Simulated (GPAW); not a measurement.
Planning a run of GPAW 26.7.0 on BaS (Fm-3m). The input:

```python
import json
import numpy as np
from gpaw.mpi import world
from gpaw.response.g0w0 import G0W0

gw = G0W0('full.gpw',
    filename='gw',
    kpts=[0, 5],
    bands=(6, 10),
    ecut=90,
    nbands=126,
    integrate_gamma='WS',
    ppa=True)
gw.calculate()
res = {mode: {k: v for k, v in r.items() if k != 'sigma_eskwn'}
       for mode, r in gw.all_results.items()}

if world.rank == 0:
    with open('result.json', 'w') as f:
        json.dump(res, f, default=lambda x: x.tolist())
```

```sh
mpirun -n 4 gpaw python run.py
```

The stored states that it reads are on a 4×4×4 mesh. It takes space group Fm-3m (No. 225, cubic). Conventional cell: a = 6.388 Å, b = 6.388 Å, c = 6.388 Å, α = 90.00°, β = 90.00°, γ = 90.00°. Nearest to Ba lie 6 S at 3.19 Å. Nearest to S lie 6 Ba at 3.19 Å. Farther neighbours and most contacts between anions are not listed.

Estimate wall time and host memory on 4 MPI ranks of Arm Neoverse V1, shared host.

It took 32 s; on shared hardware allow 16 s to 65 s. Peak host memory was 1.4 GiB.

The screening grows as filled bands × empty bands × pairs of k points, times the square of the screening basis for the matrix.

[Paths, hosts, dates, memory and timing lines, banners, echoed tables and standing remarks are left out of the program output.]

[Logs are printed without paths, hosts, clocks, repeated set-up lines and the standing remarks that a program may print on its own settings, such as how far it seeks lower states.]

[Runs of the session that timed out or met a known fault of the program may be left out.]

[Hosts, paths, dates, database ids (printed as entryN), source tags and the programs' standing remarks are cut or masked in the printed files.]
